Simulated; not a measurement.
Records of electronic-structure calculations.

Lattice dynamics of ZnS (F-43m). The structure is cubic, space group F-43m (No. 216). The conventional cell has a = 5.444 Å, b = 5.444 Å, c = 5.444 Å, α = 90.00°, β = 90.00°, γ = 90.00°. Nearest to Zn lie 4 S at 2.36 Å. Nearest to S lie 4 Zn at 2.36 Å. Farther neighbours and most contacts between anions are not listed. The calculation used DFT PBE, scalar-relativistic, plane waves, PAW, with cutoff 420 eV, 8×8×8 k-mesh, fixed occupations, PAW set soft 2 in one of its runs. The space group after relaxation (within 0.01 Å) is F-43m, the volume per atom is 20.2 Å³ and the gap on the k-mesh is 2.01 eV. The highest optical mode at the zone centre (no LO-TO term) is 260 cm⁻¹, the top of the zone-centre spectrum with the field is 327 cm⁻¹ and the lowest optical zone-centre mode is 260 cm⁻¹. The mean high-frequency dielectric constant is 5.95, the mean static dielectric constant is 9.38 and the largest Born charge (third of the trace) is 2.02 e. The imaginary modes at Γ (the only wavevector solved) are none. It took 3 runs, 51 s in all on 4 threads of Intel Xeon at 2.50GHz (Skylake/Cascade Lake), shared host (the runs of this entry). The structure is stable against zone-centre distortions, since no mode there is imaginary; other wavevectors were not solved, so zone-boundary instabilities are untested. Without the field, the optical modes at Γ form one degenerate level at 260 cm⁻¹. The database entry behind the starting cell differs from later determinations by our own check (about 0.1 % short). The program's warnings: field response mesh resolution. With the field response the log warns that the k mesh is coarse for the force constants too, so the frequencies may not be converged. With the macroscopic field of the longitudinal modes the top of the zone-centre spectrum lies at 327 cm⁻¹, against 260 cm⁻¹ without it. These are harmonic frequencies at zero temperature: anharmonic shifts, linewidths and thermal expansion are left out.

```
Zn S
1.0
     0.00000    2.72180    2.72180
     2.72180    0.00000    2.72180
     2.72180    2.72180    0.00000
Zn S
1 1
Direct
  0.25000 0.25000 0.25000
  0.00000 0.00000 0.00000
```

[Logs are printed without paths, hosts, clocks, repeated set-up lines and the standing remarks that a program may print on its own settings, such as how far it seeks lower states.]

[Hosts, paths, dates, database ids (printed as entryN), source tags and the programs' standing remarks are cut or masked in the printed files.]
